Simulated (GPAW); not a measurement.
## BaTiO3: what the settings do to the optical spectrum

How far do the settings move the optical read-outs of BaTiO3? The cell comes from an older database entry, whose edges can differ from later determinations, mostly by under a per cent.

Calculated with GPAW 26.7.0; DFT, PBE, plane-wave PAW (GPAW data sets), scalar-relativistic, RPA, optical limit.

Most raw output is cut from this account.

The database entry behind the starting cell differs from later determinations by our own check (c/a about 0.6 % short), so it need not match the best structure at ambient conditions.

## Step 1: Set-up

The structure is tetragonal, space group P4mm (No. 99). Conventional cell: a = 4.000 Å, b = 4.000 Å, c = 4.018 Å, α = 90.00°, β = 90.00°, γ = 90.00°. Nearest to Ba lie 12 O at 2.79 to 2.88 Å. Nearest to Ti lie 6 O at 1.89 to 2.13 Å. Nearest to O lie 2 Ti at 2.00 Å and 4 Ba at 2.79 to 2.88 Å. Nearest to O lie 2 Ti at 1.89 to 2.13 Å and 4 Ba at 2.83 Å. Farther neighbours and most contacts between anions are not listed.

## Step 2: Ground state

First the ground state: is it a metal or has it a gap?

This step: DFT, PBE, plane-wave PAW (GPAW data sets), scalar-relativistic, ground state (GPAW 26.7.0).

gs.py

```python
from ase import Atoms
from ase.dft.bandgap import bandgap
from gpaw import GPAW, PW, FermiDirac

atoms = Atoms(['Ba', 'Ti', 'O', 'O', 'O'],
              cell=[[3.999800000000, 0.000000000000, 0.000000000000],
                    [0.000000000000, 3.999800000000, 0.000000000000],
                    [0.000000000000, 0.000000000000, 4.018000000000]],
              scaled_positions=[[0.000000000000, 0.000000000000, 0.000000000000],
                                [0.500000000000, 0.500000000000, 0.490000000000],
                                [0.000000000000, 0.500000000000, 0.517000000000],
                                [0.500000000000, 0.000000000000, 0.517000000000],
                                [0.500000000000, 0.500000000000, 0.019000000000]],
              pbc=[True, True, True])
atoms.calc = GPAW(mode=PW(500), xc='PBE', kpts={'size': (6, 6, 6), 'gamma': True},
                  occupations=FermiDirac(0.05), maxiter=150, txt='gs.txt')
print('energy (eV)', atoms.get_potential_energy())
print('Fermi level (eV)', atoms.calc.get_fermi_level())
print('valence electrons', atoms.calc.get_number_of_electrons())
print('gap (eV)', bandgap(atoms.calc, output=None)[0])
print('direct gap (eV)', bandgap(atoms.calc, direct=True, output=None)[0])
atoms.calc.write('gs.gpw')
```

Launch:

```
$ OMP_NUM_THREADS=1 python gs.py
```

Run time: 33 s. Hardware: 1 thread of Arm Neoverse V2, shared host; peak memory 0.19 GiB.

Read-outs, printed or worked out from the files:

- energy: -38.20 eV
- Fermi energy: 8.616 eV
- gap on the k-mesh: 1.811 eV
- direct gap on the mesh: 2.090 eV
- electrons: 40

There is a gap, 1.81 eV on this mesh (points off the mesh can give less), so no carriers' term is needed.

## Step 3: Bands for the response

The response needs many more empty bands than the density does.

This step: DFT, PBE, plane-wave PAW (GPAW data sets), scalar-relativistic, bands at fixed density (GPAW 26.7.0).

nscf.py

```python
from ase.dft.bandgap import bandgap
from gpaw import GPAW, FermiDirac

calc = GPAW('gs.gpw').fixed_density(kpts={'size': (8, 8, 8), 'gamma': True}, nbands=49, convergence={'bands': 43},
                                    occupations=FermiDirac(0.001), txt='nscf.txt')
print('gap (eV)', bandgap(calc, output=None)[0])
print('direct gap (eV)', bandgap(calc, direct=True, output=None)[0])
print('top band over the Fermi level (eV)', min(calc.get_eigenvalues(kpt=k)[42] for k in range(len(calc.get_ibz_k_points()))) - calc.get_fermi_level())
calc.write('full.gpw', mode='all')
```

Launch:

```
$ OMP_NUM_THREADS=1 python nscf.py
```

Wall time 93 s (1 thread); peak memory 0.29 GiB.

## Step 4: Dielectric function, RPA

Local fields let the induced charge screen the field inside the cell, which as a rule lowers ε, most along directions where the density is uneven.

This step: DFT, PBE, plane-wave PAW (GPAW data sets), scalar-relativistic, RPA, optical limit (GPAW 26.7.0).

df.py

```python
from gpaw.response.df import DielectricFunction

df = DielectricFunction('full.gpw', frequencies={'type': 'nonlinear', 'domega0': 0.03, 'omega2': 8},
                        ecut=60,
                        eta=0.15,
                        nbands=43,
                        txt='df.txt')
for direction in ['x', 'z']:
    df.get_dielectric_function(xc='RPA', direction=direction, filename=f'df_{direction}.csv')
```

Launch:

```
$ OMP_NUM_THREADS=1 python df.py
```

The job ended after 19 s (1 thread; peak memory 0.44 GiB).

This step gave:

* electronic dielectric constant ε∞, mean over x, y and z (by symmetry where fewer were run): 5.779
* main peak of Im epsilon, first axis: 4.095 eV
* centre of weight of the strongest loss peak in the window: 13.08 eV

The Im ε has structure finer than the step of the table below, so its rows give means over 1 eV, whole bins alone (the curve runs from 0 to 20.1 eV). Peaks (eV: height): E ∥ x 4.1: 7.22, 7.2: 4.66, 9.0: 4.51; E ∥ z 4.1: 6.20, 7.2: 5.11, 9.1: 4.99.

Values under the direct gap are tails of Lorentzian lines. Table of Im ε by photon energy; means over each step:

```csv
photon energy (eV),E ∥ x,E ∥ z
1,0.0815,0.0560
2,0.580,0.255
3,3.20,1.90
4,6.12,5.33
5,3.87,4.22
6,2.97,3.27
7,4.08,4.35
8,3.87,4.27
9,4.23,4.51
10,3.68,3.70
11,2.83,2.77
12,1.85,1.86
13,0.964,0.967
14,0.812,0.841
15,1.11,1.16
16,1.19,1.16
17,1.47,1.41
18,1.58,1.56
19,1.50,1.50
```

## Step 5: ALDA kernel

ALDA on top of RPA lets exchange and correlation respond too.

This step: DFT, PBE, plane-wave PAW (GPAW data sets), scalar-relativistic, linear-response TDDFT with the ALDA kernel, optical limit (GPAW 26.7.0).

df.py: that of step 4 with these lines changed.

```diff
@@ -8,2 +8,2 @@
 for direction in ['x', 'z']:
-    df.get_dielectric_function(xc='RPA', direction=direction, filename=f'df_{direction}.csv')
+    df.get_dielectric_function(xc='ALDA', direction=direction, filename=f'df_{direction}.csv')
```

Launch:

```
$ OMP_NUM_THREADS=1 python df.py
```

Run time: 26 s. Hardware: 1 thread; peak memory 0.97 GiB.

Read-outs, printed or worked out from the files:

```
electronic dielectric constant ε∞, mean over x, y and z (by symmetry where fewer were run) : 5.873
main peak of Im epsilon, first axis                                                        : 4.088 eV
centre of weight of the strongest loss peak in the window                                  : 12.95 eV
```

The runs together, line E ∥ x. The Im ε, E ∥ x by photon energy; read off at these points:

| photon energy (eV) | base run | ALDA kernel |
| --- | --- | --- |
| 0.00 | 0 | 0 |
| 0.50 | 0.0332 | 0.0339 |
| 1.00 | 0.0761 | 0.0777 |
| 1.50 | 0.153 | 0.156 |
| 2.00 | 0.462 | 0.471 |
| 2.50 | 1.50 | 1.54 |
| 3.00 | 3.24 | 3.32 |
| 3.50 | 5.05 | 5.19 |
| 4.00 | 6.92 | 7.13 |
| 4.07 | 7.21 | 7.41 |
| 4.11 | 7.22 | 7.41 |
| 4.50 | 5.68 | 5.72 |
| 5.00 | 3.83 | 3.85 |
| 5.50 | 2.82 | 2.82 |
| 6.00 | 3.12 | 3.14 |
| 6.50 | 3.00 | 3.05 |
| 7.00 | 4.26 | 4.33 |
| 7.21 | 4.66 | 4.73 |
| 7.50 | 4.06 | 4.13 |
| 8.00 | 3.58 | 3.67 |
| 8.50 | 4.42 | 4.55 |
| 9.00 | 4.49 | 4.54 |
| 9.50 | 3.66 | 3.70 |
| 10.00 | 3.69 | 3.73 |
| 10.50 | 3.86 | 3.83 |
| 11.00 | 2.63 | 2.59 |
| 11.50 | 2.38 | 2.30 |
| 12.00 | 1.81 | 1.73 |
| 12.50 | 1.32 | 1.28 |
| 13.00 | 0.912 | 0.906 |
| 13.50 | 0.752 | 0.767 |
| 14.00 | 0.850 | 0.883 |
| 14.50 | 0.912 | 0.946 |
| 15.00 | 1.18 | 1.22 |
| 15.50 | 1.16 | 1.26 |
| 16.00 | 1.23 | 1.39 |
| 16.50 | 1.33 | 1.53 |
| 17.00 | 1.49 | 1.69 |
| 17.50 | 1.46 | 1.59 |
| 18.00 | 1.56 | 1.72 |
| 18.50 | 1.58 | 1.74 |
| 19.00 | 1.44 | 1.64 |
| 19.50 | 1.53 | 1.94 |
| 20.00 | 1.74 | 2.42 |

ε∞ goes from 5.78 to 5.87, the main peak stays at 4.09 eV and the centre of weight of the strongest loss peak goes from 13.1 to 13.0 eV, at about the same cost with the bands' step included (this step alone took 26 s, against 19 s).

## Step 6: Outcome

* electronic dielectric constant ε∞, mean over x, y and z (by symmetry where fewer were run) (RPA): 5.78
* main peak of Im epsilon, first axis: 4.09 eV
* centre of weight of the strongest loss peak in the window, first axis: 13.1 eV

What this shows: ε∞ moves in “ALDA kernel” (+2 %). On the mesh the gap is 1.81 eV and the least direct gap 2.09 eV, so on this mesh the band edges lie at different points. In the base spectrum excitons and phonon-assisted transitions are missing; PBE gaps are as a rule too small, which pulls the onset down and ε∞ up. Spin-orbit coupling is left out although heavy atoms are present. The sum runs over mesh points, so small or evenly spaced maxima can still be ripples of the mesh. The curves end at 20 eV, about where the summed bands run out. In this version of GPAW the matrix elements of the optical limit are incomplete, which can lower ε − 1 by up to a tenth where first-row anions or d states rule, and shift it by more in d metals. Besides steps told in other documents, this task had 1 run with a known fault of program or setting; those not told in a step above aren't shown.

[Machine, clock and banner lines and Python warnings are left out of the logs.]

[Logs are printed without paths, hosts, clocks, repeated set-up lines and the standing remarks that a program may print on its own settings, such as how far it seeks lower states.]

[Hosts, paths, dates, database ids (printed as entryN), source tags and the programs' standing remarks are cut or masked in the printed files.]
